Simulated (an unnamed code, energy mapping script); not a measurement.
**Spin model of EuO from collinear orders**

Aim: the exchange couplings of EuO from the energies of a few collinear orders, and the ordering temperature that they give.

Calculated with the unnamed code; PBEsol with U = 1.5 eV on Eu f, ortho-atomic projectors; plane waves, U on orthogonalised atomic orbitals unless named otherwise, collinear spin, no spin–orbit coupling.

The experiments to compare with:

For EuO, rock salt (undoped EuO, earlier literature), “Growth of EuO single crystals at reduced temperatures” (2016, arxiv:1611.07465) quotes earlier work: ordering temperature (Curie temperature of pristine EuO) 69 K [literature value quoted for comparison].

## 1. Set-up

It takes space group Fm-3m (No. 225, cubic). The conventional cell has a = 5.144 Å, b = 5.144 Å, c = 5.144 Å, α = 90.00°, β = 90.00°, γ = 90.00°. Eu has 6 O at 2.57 Å nearest. O has 6 Eu at 2.57 Å nearest. Farther neighbours and most contacts between anions are not listed.

The U corrects the self-interaction that lets semilocal functionals spread d and f electrons too far. Its value here is typed, not computed.

## 2. Probe run

One run in the crystal's own cell, under PBEsol with U = 4.8 eV on Eu f, ortho-atomic projectors, shows which elements keep a moment. Transition or f elements with 0.3 μB or more enter the spin model; moments induced on other atoms do not.

input.yaml reads:

```yaml
crystal:
  lattice:
    - [0.0, 2.57195, 2.57195]
    - [2.57195, 0.0, 2.57195]
    - [2.57195, 2.57195, 0.0]
  atoms:
    - { symbol: Eu, position: [0.0, 0.0, 0.0], spin: 7.0 }
    - { symbol: O, position: [0.5, 0.5, 0.5] }
magnetization:
  spin_polarized: true
kpoints:
  mp_grid: { grid: [9, 9, 9] }
hamiltonian:
  xc: pbesol
  hubbard:
    sites: [{ species: Eu, l: f, u_eff: 4.8 }]
    projectors: ortho-atomic
scf:
  occupations: { method: fermi_dirac, width: 0.05 }
output:
  eigenvalues: true
```

Launch:

```console
$ dft run input.yaml --threads 4 --pin off --max-ram 8192MiB --backend cpu --events-out ev --progress --plain --runs-dir out
```

Numbers of over 12 decimals in the logs are rounded to 6 here.

Log:

```text
Engine: dft, aarch64-unknown-linux-gnu
Pseudopotentials: kind: paw
Pseudopotential: Eu, paw, valence charge 17, recommended cutoff 420 eV (normal), Eu.paw
Pseudopotential: O, paw, valence charge 6, recommended cutoff 420 eV (normal), O.paw
Functional definition: PBEsol
  exchange = pbesol_x
  correlation = pbesol_c
Crystal: 2 atoms, lattice volume = 34.027 Å³
Basis set: ecut = 420 eV, 645 PW (Γ)
Bands: 22, of which v1, the nominal top of the filled ones, is band 12 counted from 1 (11 counted from 0)
Symmetry: 48 space group operations
Space group: Fm-3m (ITA 225), of the structure as read, at distance tolerance 3.2e-5 Å
Magnetic group: BNS 225.116 (UNI 1618), of the structure as read, at distance tolerance 3.2e-5 Å
k-points: 35 of 729
Non-local potential: Eu, projectors of the file, l = 0: 3, l = 1: 2, l = 2: 2, l = 3: 3
Non-local potential: O, projectors of the file, l = 0: 2, l = 1: 2, l = 2: 1
PAW form: soft (Blöchl's): semilocal exchange-correlation on the pseudo side does not see the compensation charge
PAW frozen core: Eu, regenerated for the run's functional, and the local potential with it (the file was generated under x = pbe(κ = 0.804, μ = 0.219515), c = pbe(β = 0.066725))
PAW frozen core: O, regenerated for the run's functional, and the local potential with it (the file was generated under x = pbe(κ = 0.804, μ = 0.219515), c = pbe(β = 0.066725))
PAW one-centre angular grid: Eu, 590 points (default); XC on 64 Gauss nodes
PAW one-centre angular grid: O, 110 points (default); XC on 64 Gauss nodes
Initial density: superposition of atomic densities (chi_scale 0.1, normalization cell)
Initial wavefunctions: pseudopotential atomic-orbital guess
Functional: x = pbesol(κ = 0.804, μ = 0.123457), c = pbesol(β = 0.046)
SCF iter   1: F=—  HF=-9227.901883 eV  |F-HF|=—  |Δ(HF+E_count)|=         —  Δρ=7.07e-2 (↑7.07e-2 ↓6.64e-2)  dr2=5.26e0  dr2_m=4.06e-1  M=6.939 μB ∫|m|=6.999 μB  β_m=0.30  ethr=3.10e-3  ⟨swp⟩=5.6  Hψ=6714  notcnv=0  defer=18
preconditioner: auto → Kerker (q_TF=auto, 2.556 Å⁻¹)  [metal: Δε(μ)=0.059 eV  Ē_g=16.267 eV  σ=0.050 eV  W_gap=0.28  n_scr=14 (ndim 8)  ℏωp=29.2 eV  f_vac=0.000  D(μ)=0.40/eV (n_scr^D=0)]
spin=Collinear: Kerker preconditioning applied to the charge; magnetization (m = ρ↑ − ρ↓) channel mixes plain (no charge-response kernel on spin).
SCF iter   2: F=—  HF=-9227.196122 eV  |F-HF|=—  |Δ(HF+E_count)|=   7.06e-1  Δρ=4.01e-2 (↑4.01e-2 ↓3.65e-2)  dr2=1.41e0  dr2_m=1.99e-1  M=6.964 μB ∫|m|=7.066 μB  β_m=0.45  ethr=3.10e-3  ⟨swp⟩=2.5  Hψ=3292  notcnv=0
SCF iter   3: F=—  HF=-9227.732498 eV  |F-HF|=—  |Δ(HF+E_count)|=   5.36e-1  Δρ=2.42e-2 (↑2.42e-2 ↓1.47e-2)  dr2=3.03e-1  dr2_m=4.06e-2  M=7.000 μB ∫|m|=7.163 μB  β_m=0.72  ethr=3.10e-3  ⟨swp⟩=3.0  Hψ=2937  notcnv=0
[...]
SCF iter   2: F=—  HF=-9228.015699 eV  |F-HF|=—  |Δ(HF+E_count)|=   1.86e-4  Δρ=1.18e-3 (↑1.18e-3 ↓2.24e-4)  dr2=5.64e-4  dr2_m=7.99e-5  M=7.000 μB ∫|m|=7.210 μB  β_m=0.30  ethr=5.93e-8  ⟨swp⟩=3.1  Hψ=3355  notcnv=0
SCF iter   3: F=—  HF=-9228.015519 eV  |F-HF|=—  |Δ(HF+E_count)|=   1.80e-4  Δρ=3.01e-4 (↑3.01e-4 ↓1.42e-4)  dr2=4.31e-5  dr2_m=6.38e-6  M=7.000 μB ∫|m|=7.209 μB  β_m=0.27  ethr=5.93e-8  ⟨swp⟩=2.5  Hψ=2977  notcnv=0
SCF iter   4: F=—  HF=-9228.015509 eV  |F-HF|=—  |Δ(HF+E_count)|=   9.55e-6  Δρ=5.70e-5 (↑5.70e-5 ↓3.66e-5)  dr2=3.15e-7  dr2_m=4.90e-7  M=7.000 μB ∫|m|=7.210 μB  β_m=0.29  ethr=5.93e-8  ⟨swp⟩=2.0  Hψ=2201  notcnv=0
SCF iter   5: F=—  HF=-9228.015510 eV  |F-HF|=—  |Δ(HF+E_count)|=   3.16e-7  Δρ=5.06e-5 (↑5.06e-5 ↓3.10e-5)  dr2=2.14e-7  dr2_m=3.92e-7  M=7.000 μB ∫|m|=7.210 μB  β_m=0.64  ethr=4.35e-10  ⟨swp⟩=4.5  Hψ=4971  notcnv=0
SCF iter   6: F=-9228.015510 eV  HF=-9228.015510 eV  |F-HF|=3.48e-9  |Δ(HF+E_count)|=   5.45e-7  Δρ=5.91e-6 (↑5.91e-6 ↓5.18e-6)  dr2=6.92e-10  dr2_m=9.30e-9  M=7.000 μB ∫|m|=7.210 μB  ethr=4.35e-10  ⟨swp⟩=2.0  Hψ=4981  notcnv=0
SCF 1 converged in 6 iterations: F = -9228.015510 eV  dr2 = 6.92e-10
[...]
SCF converged after 15 iterations (9 of them in the search for the orbital order of the open f shells)
Magnetization: 7.0000 μB (15.0000 up, 8.0000 down)
Absolute magnetization: 7.2102 μB (∫|ρ↑−ρ↓|, with the PAW one-centre terms)
Spin contamination: 0.0154 ħ² per cell (⟨S²⟩ above its minimum at these occupations)
Per-site moments (μB) at R_I (Å): [(6.736085, 1.060929), (-0.090835, 1.060929)]
Free energy (F): -9228.015510 eV
Harris-Foulkes:  -9228.015510 eV  (|F-HF|=3.48e-9)
Internal energy: -9228.014041 eV  (E = F + TS)
E sigma→0 (E₀):  -9228.014775 eV
Entropy (-TS):   -0.001470 eV (-0.735 meV/atom)
Fermi energy:    12.933808 eV
--- Per-component energies (eV) ---
  E_band       = 53.705971
  E_kinetic    = 526.722445
  E_local      = -1965.800250  (includes V_loc(G=0)·N_el)
  E_nonlocal   = 528.438758
  E_hartree    = 769.846890
  E_xc         = -249.767405
  E_vxc        = -297.198375  (∫ρ·V_xc dr)
  E_hubbard    = 0.278956  (on-site DFT+U / exact-exchange correction)
  E_vhub       = -16.058758  (the Hubbard potential's part of the band-sum identity)
  E_paw        = -6441.563035  (= ΣΔE_a)
  E_vpaw       = -262.092897  (= ΣTr[D̂ρ^β])
  E_aug_tail   = 0.002399  (compensation charges beyond the density's cutoff)
  E_ewald      = -2396.794917
  E_core_change = 0.622119  (= ΣΔE_core)
  E_smearing   = -0.001470  (= −TS)
  E_closure    = 0.000000  (closes the sum)
  Σ components = -9228.015510   (vs F -9228.015510, Δ=0.00e0)
--- Band table (eV; the first three rows and the last of 70) ---
  k-point 0 ↑: bands = [... 8 lower, 11.8601, 12.3042, 12.3042, 12.3042, 12.9282, 12.9282, 12.9282, 13.5590, ... 6 higher]
  k-point 1 ↑: bands = [... 8 lower, 11.8703, 12.2599, 12.2599, 12.3054, 12.7241, 12.7990, 12.7990, 14.2284, ... 6 higher]
  k-point 2 ↑: bands = [... 8 lower, 11.9064, 12.1677, 12.1677, 12.3081, 12.4904, 12.5582, 12.5582, 15.5939, ... 6 higher]
  k-point 34 ↓: bands = [... 8 lower, 15.9333, 16.9988, 19.3459, 21.1688, 21.2001, 21.3479, 21.6458, 21.6775, ... 6 higher]
Occupation matrices written to <dir>
```

The job ended after 3.4 s (4 threads of Arm Neoverse V2, shared host; peak memory 0.39 GiB).

Spin moment in the sphere by atom:

| atom | spin moment in the sphere (μB) |
| --- | --- |
| Eu1 | 6.74 |
| O2 | -0.09 |

The run ends ferromagnetic; Eu carries the moments.

## 3. A run to fix the orbital filling

A corrected shell can settle in several orbital fillings. One parallel run, with an occupation width a fifth wider than the orders use, therefore is to supply the occupation matrices. All orders start from them.

input.yaml, the sections that differ from step 2:

```yaml
kpoints:
  mp_grid: { grid: [13, 13, 13] }
hamiltonian:
  xc: pbesol
  hubbard:
    sites: [{ species: Eu, l: f, u_eff: 1.5 }]
    projectors: ortho-atomic
scf:
  occupations: { method: fermi_dirac, width: 0.06 }
# crystal, magnetization, output: as in step 2
```

Log:

```text
[...]
Crystal: 2 atoms, lattice volume = 34.027 Å³
Basis set: ecut = 420 eV, 645 PW (Γ)
Bands: 19, of which v1, the nominal top of the filled ones, is band 12 counted from 1 (11 counted from 0)
Symmetry: 48 space group operations
[...]
k-points: 84 of 2197
[...]
Starting moments: Σ|m| = 7 μB on 1 of 2 sites
[...]
SCF iter   1: F=—  HF=-9227.120305 eV  |F-HF|=—  |Δ(HF+E_count)|=         —  Δρ=3.38e-1 (↑3.38e-1 ↓2.72e-1)  dr2=5.80e0  dr2_m=2.81e1  M=7.000 μB ∫|m|=7.206 μB  β_m=1.00  ethr=3.10e-3  ⟨swp⟩=5.6  Hψ=13124  notcnv=0
[...]
SCF iter   9: F=—  HF=-9228.226699 eV  |F-HF|=—  |Δ(HF+E_count)|=   6.41e-2  Δρ=1.78e-3 (↑1.78e-3 ↓5.78e-4)  dr2=3.78e-4  dr2_m=4.21e-4  M=6.990 μB ∫|m|=7.198 μB  β_m=0.30  ethr=1.16e-5  ⟨swp⟩=2.4  Hψ=6173  notcnv=0  defer=148
[...]
spin-set hold released at iteration 9 (site moments contracting): the magnetisation degrees of freedom join the quasi-Newton model from the next iteration; the mixer history was flushed
SCF iter  10: F=—  HF=-9228.255372 eV  |F-HF|=—  |Δ(HF+E_count)|=   2.87e-2  Δρ=7.23e-4 (↑5.23e-4 ↓7.23e-4)  dr2=7.43e-5  dr2_m=1.04e-4  M=6.993 μB ∫|m|=7.201 μB  β_m=0.65  ethr=1.65e-6  ⟨swp⟩=2.1  Hψ=5102  notcnv=0  defer=148
[...]
SCF iter  18: F=-9228.284456 eV  HF=-9228.284456 eV  |F-HF|=3.42e-10  |Δ(HF+E_count)|=   1.23e-7  Δρ=1.24e-6 (↑1.24e-6 ↓7.05e-7)  dr2=1.01e-10  dr2_m=2.94e-10  M=6.993 μB ∫|m|=7.204 μB  ethr=1.41e-10  ⟨swp⟩=1.9  Hψ=10698  notcnv=0
SCF 1 converged in 18 iterations: F = -9228.284456 eV  dr2 = 1.01e-10
[...]
SCF converged after 18 iterations
an eigenvalue changed by more than its tolerance at an iteration that met the thresholds in force, so the SCF went on 2 times, its first undamped step at iteration 16: the last check found none over its tolerance
Magnetization: 6.9934 μB (14.9967 up, 8.0033 down)
Absolute magnetization: 7.2038 μB (∫|ρ↑−ρ↓|, with the PAW one-centre terms)
[...]
Per-site moments (μB) at R_I (Å): [(6.657974, 1.060929), (-0.088276, 1.060929)]
Free energy (F): -9228.284456 eV
[...]
Internal energy: -9228.274589 eV  (E = F + TS)
E sigma→0 (E₀):  -9228.279523 eV
Entropy (-TS):   -0.009867 eV (-4.933 meV/atom)
Fermi energy:    13.667448 eV
[...]
--- Band table (eV; the first three rows and the last of 168) ---
  k-point 0 ↑: bands = [... 8 lower, 12.8479, 13.2672, 13.2672, 13.2672, 13.4551, 13.6615, 13.6615, 13.6615, ... 3 higher]
  k-point 1 ↑: bands = [... 8 lower, 12.8444, 13.2430, 13.2430, 13.2677, 13.5130, 13.6142, 13.6142, 13.8649, ... 3 higher]
  k-point 2 ↑: bands = [... 8 lower, 12.8409, 13.1861, 13.1861, 13.2691, 13.4375, 13.5095, 13.5095, 14.6151, ... 3 higher]
  k-point 83 ↓: bands = [... 8 lower, 15.9691, 16.6569, 19.0836, 19.1109, 19.1579, 19.2243, 19.3433, 19.4508, ... 3 higher]
Occupation matrices written to <dir>
```

It took 3.5 s on 4 threads; peak memory 0.43 GiB; 12 s of CPU time.

Read from the output:

```yaml
final_state: ferromagnetic
electrons_in_the_corrected_shells: 6.831 e
largest_moment: 6.658 μB
```

## 4. Run 1 (parallel; cell A, 4 atoms)

The parallel order is the zero of energy for this cell and mesh.

input.yaml reads:

```yaml
crystal:
  lattice:
    - [0.0, -2.57195, -2.57195]
    - [-2.57195, 0.0, -2.57195]
    - [2.57195, 2.57195, -5.1439]
  atoms:
    - { symbol: Eu, position: [0.5, 0.5, 0.5], spin: 7.0 }
    - { symbol: Eu, position: [0.0, 0.0, 0.0], spin: 7.0 }
    - { symbol: O, position: [0.75, 0.75, 0.75] }
    - { symbol: O, position: [0.25, 0.25, 0.25] }
magnetization:
  spin_polarized: true
kpoints:
  mp_grid: { grid: [13, 13, 13] }
hamiltonian:
  xc: pbesol
  hubbard:
    sites:
      - { species: Eu, l: f, u_eff: 1.5 }
      - { site: 0, l: f, u_eff: 1.5, starting_ns: [{ spin: up, occupation_matrix: eu1_major }, { spin: down, occupation_matrix: eu1_minor }] }
      - { site: 1, l: f, u_eff: 1.5, starting_ns: [{ spin: up, occupation_matrix: eu1_major }, { spin: down, occupation_matrix: eu1_minor }] }
    projectors: ortho-atomic
    occupation_matrices:
      eu1_major:
        matrix:
          - [0.961, 0.0, 0.0, 0.0, 0.0, 0.0, 0.0]
          - [0.0, 0.975, 0.0, 0.0, 0.0, 0.011, 0.0]
          - [0.0, 0.0, 0.975, 0.0, 0.0, 0.0, -0.011]
          - [0.0, 0.0, 0.0, 0.984, 0.0, 0.0, 0.0]
          - [0.0, 0.0, 0.0, 0.0, 0.968, 0.0, 0.0]
          - [0.0, 0.011, 0.0, 0.0, 0.0, 0.97, 0.0]
          - [0.0, 0.0, -0.011, 0.0, 0.0, 0.0, 0.97]
      eu1_minor:
        matrix:
          - [0.007, 0.0, 0.0, 0.0, 0.0, 0.0, 0.0]
          - [0.0, 0.004, 0.0, 0.0, 0.0, -0.002, 0.0]
          - [0.0, 0.0, 0.004, 0.0, 0.0, 0.0, 0.002]
          - [0.0, 0.0, 0.0, 0.002, 0.0, 0.0, 0.0]
          - [0.0, 0.0, 0.0, 0.0, 0.001, 0.0, 0.0]
          - [0.0, -0.002, 0.0, 0.0, 0.0, 0.005, 0.0]
          - [0.0, 0.0, 0.002, 0.0, 0.0, 0.0, 0.005]
scf:
  occupations: { method: fermi_dirac, width: 0.05 }
output:
  eigenvalues: true
  write_density: true
  write_potential: true
  elf: true
  volumetric_format: npy
```

Log:

```text
Warning: crystal.symmetry: narrowed to the stabiliser of the occupation matrices — unitary ops 24 → 8; lowered by the specified shells (site 0, l: f), (site 1, l: f); largest admitted image defect 1.3e-15, smallest excluded 6.4e-4 — at a rounding scale rather than a splitting's, so precision (not physics) most likely lowered the group: (i) a fixed point transcribed at too few decimals — re-emit the block at full precision (to 7 decimals or more, rounded to nearest) from a symmetrised source (a converged report's `n_mat` / `n_mat_spinor`) (of a frozen-density pass: in the run whose state it reads); [rest of the remark cut]
[...]
Crystal: 4 atoms, lattice volume = 68.053 Å³
Basis set: ecut = 420 eV, 1297 PW (Γ)
Bands: 36, of which v1, the nominal top of the filled ones, is band 23 counted from 1 (22 counted from 0)
Symmetry: 8 space group operations
k-points: 595 of 2197
[...]
Starting moments: Σ|m| = 14 μB on 2 of 4 sites
[...]
SCF iter   1: F=—  HF=-18454.250618 eV  |F-HF|=—  |Δ(HF+E_count)|=         —  Δρ=3.38e-1 (↑3.38e-1 ↓2.72e-1)  dr2=1.16e1  dr2_m=5.63e1  M=14.000 μB ∫|m|=14.411 μB  β_m=1.00  ethr=3.10e-3  ⟨swp⟩=5.4  Hψ=151674  notcnv=0  defer=29
[...]
SCF iter  11: F=—  HF=-18456.535587 eV  |F-HF|=—  |Δ(HF+E_count)|=   3.03e-2  Δρ=4.56e-4 (↑2.29e-4 ↓4.56e-4)  dr2=8.96e-5  dr2_m=5.28e-5  M=13.990 μB ∫|m|=14.411 μB  β_m=0.30  ethr=8.99e-8  ⟨swp⟩=3.2  Hψ=95750  notcnv=0  defer=1798
[...]
spin-set hold released at iteration 11 (settled: charge residual and site-moment steps within their bounds): the magnetisation degrees of freedom join the quasi-Newton model from the next iteration; the mixer history was flushed
SCF iter  12: F=—  HF=-18456.550720 eV  |F-HF|=—  |Δ(HF+E_count)|=   1.51e-2  Δρ=4.81e-4 (↑2.42e-4 ↓4.81e-4)  dr2=5.59e-5  dr2_m=7.35e-5  M=13.990 μB ∫|m|=14.411 μB  β_m=0.64  ethr=8.99e-8  ⟨swp⟩=2.6  Hψ=87996  notcnv=0  defer=1803
[...]
SCF iter  18: F=-18456.566084 eV  HF=-18456.566084 eV  |F-HF|=1.24e-9  |Δ(HF+E_count)|=   6.34e-9  Δρ=2.81e-6 (↑2.81e-6 ↓1.79e-6)  dr2=2.24e-9  dr2_m=2.63e-9  M=13.990 μB ∫|m|=14.413 μB  ethr=6.52e-11  ⟨swp⟩=1.3  Hψ=110404  notcnv=0
SCF 1 converged in 18 iterations: F = -18456.566084 eV  dr2 = 2.24e-9
[...]
SCF converged after 18 iterations
[...]
Magnetization: 13.9902 μB (29.9951 up, 16.0049 down)
Absolute magnetization: 14.4127 μB (∫|ρ↑−ρ↓|, with the PAW one-centre terms)
[...]
Per-site moments (μB) at R_I (Å): [(6.659121, 1.060929), (6.659121, 1.060929), (-0.088594, 1.060929), (-0.088594, 1.060929)]
Free energy (F): -18456.566084 eV
[...]
Internal energy: -18456.553359 eV  (E = F + TS)
E sigma→0 (E₀):  -18456.559721 eV
Entropy (-TS):   -0.012725 eV (-3.181 meV/atom)
Fermi energy:    13.652241 eV
[...]
--- Specified on-site occupations, and those of the state reported ---
  electrons in the specified blocks: 13.6620 specified, 13.6639 found
  site 1 (l=f) ↓: largest change of an orbital's occupation 0.0009; electrons 0.0280 specified, 0.0284 found; spectral distance 0.0012
[...]
site 1 (l=f) ↑: largest change of an orbital's occupation 0.0005; electrons 6.8030 specified, 6.8035 found; spectral distance 0.0006
[...]
--- Band table (eV; the first three rows and the last of 1190) ---
  k-point 0 ↑: bands = [... 19 lower, 13.0159, 13.2575, 13.2575, 13.2636, 13.2726, 13.2728, 13.2728, 13.2815, ... 9 higher]
  k-point 1 ↑: bands = [... 19 lower, 13.0182, 13.2602, 13.2602, 13.2640, 13.2665, 13.2665, 13.2728, 13.2814, ... 9 higher]
  k-point 2 ↑: bands = [... 19 lower, 13.0252, 13.2486, 13.2486, 13.2659, 13.2685, 13.2685, 13.2731, 13.2810, ... 9 higher]
  k-point 594 ↓: bands = [... 19 lower, 17.8440, 18.9435, 18.9638, 19.0125, 19.0534, 19.1924, 19.2005, 19.3135, ... 9 higher]
Occupation matrices written to <dir>
```

The job ended after 88 s (4 threads; peak memory 2.3 GiB).

Spin moment in the sphere by atom:

| atom | spin moment in the sphere (μB) |
| --- | --- |
| Eu1 | 6.66 |
| Eu2 | 6.66 |
| O3 | -0.09 |
| O4 | -0.09 |

The run ends ferromagnetic.

Spin density in the ac plane at fractional y = 0.000, with atoms of Eu within 0.2 Å of it.

Ten even steps from '_' (0 e/Å³) to '@' (16 e/Å³), each cell a mean:
```
##++::__________________..==
::::..____________________..
____________________________
____________________________
____________________________
____________________________
____________________________
____________________________
____________________________
____________________________
____________________________
____________________________
____________________________
____________________________
____________________________
____________________________
____________________________
____________________________
____________________________
____________________________
____________________________
..______________________..::
++--____________________::++
@@**..__________________::##
```
Columns run along a (3.6 Å), rows up along c (6.3 Å). Atoms in or near the plane, at fractional coordinates: Eu at (0.00, 0.00).

ELF in the ac plane at fractional y = 0.000, with atoms of Eu within 0.2 Å of it. It is the smooth field of the valence electrons, not physical close to the nuclei.

Ten even steps from '_' (0.04) to '@' (0.78), each cell a mean:
```
..==@@@@**..______..==@@@@**
%%%%@@@@++..__....__::**@@@@
@@@@@@##==__..----..__::**@@
**##**==..__--**##**--....==
::--::..__..++%%@@%%##--..__
__________::**%%@@@@@@**--..
________..--**%%@@@@@@%%++::
..______..::==**%%%%%%##++--
..________..::==++**++++--::
______________....::::::....
____________________________
____________________________
____________________________
__......::......____________
..::--======--::..__________
..--++##%%%%##++--..________
..--**%%@@@@@@##++::________
__::++%%@@@@@@%%++::________
..__..++%%@@@@%%==..__..::::
++::..::==####**::__..==****
@@##--....--++--....==##@@@@
@@@@%%==..__....__::**@@@@@@
==%%@@##--________::##@@%%==
__==@@@@++..______::##@@%%..
```
Columns run along a (3.6 Å), rows up along c (6.3 Å). Atoms in or near the plane, at fractional coordinates: Eu at (0.00, 0.00).

(Continued in part 2 of 3.)

[Logs and program files are shortened in this print: banners, set-up blocks, solver, clock and traceback lines can be left out without a mark of their own.]

[Logs are printed without paths, hosts, clocks, repeated set-up lines and the standing remarks that a program may print on its own settings, such as how far it seeks lower states.]

[Hosts, paths, dates, database ids (printed as entryN), source tags and the programs' standing remarks are cut or masked in the printed files.]

[Where a cell is said to come from a database of computed structures, the database is the Materials Project.]
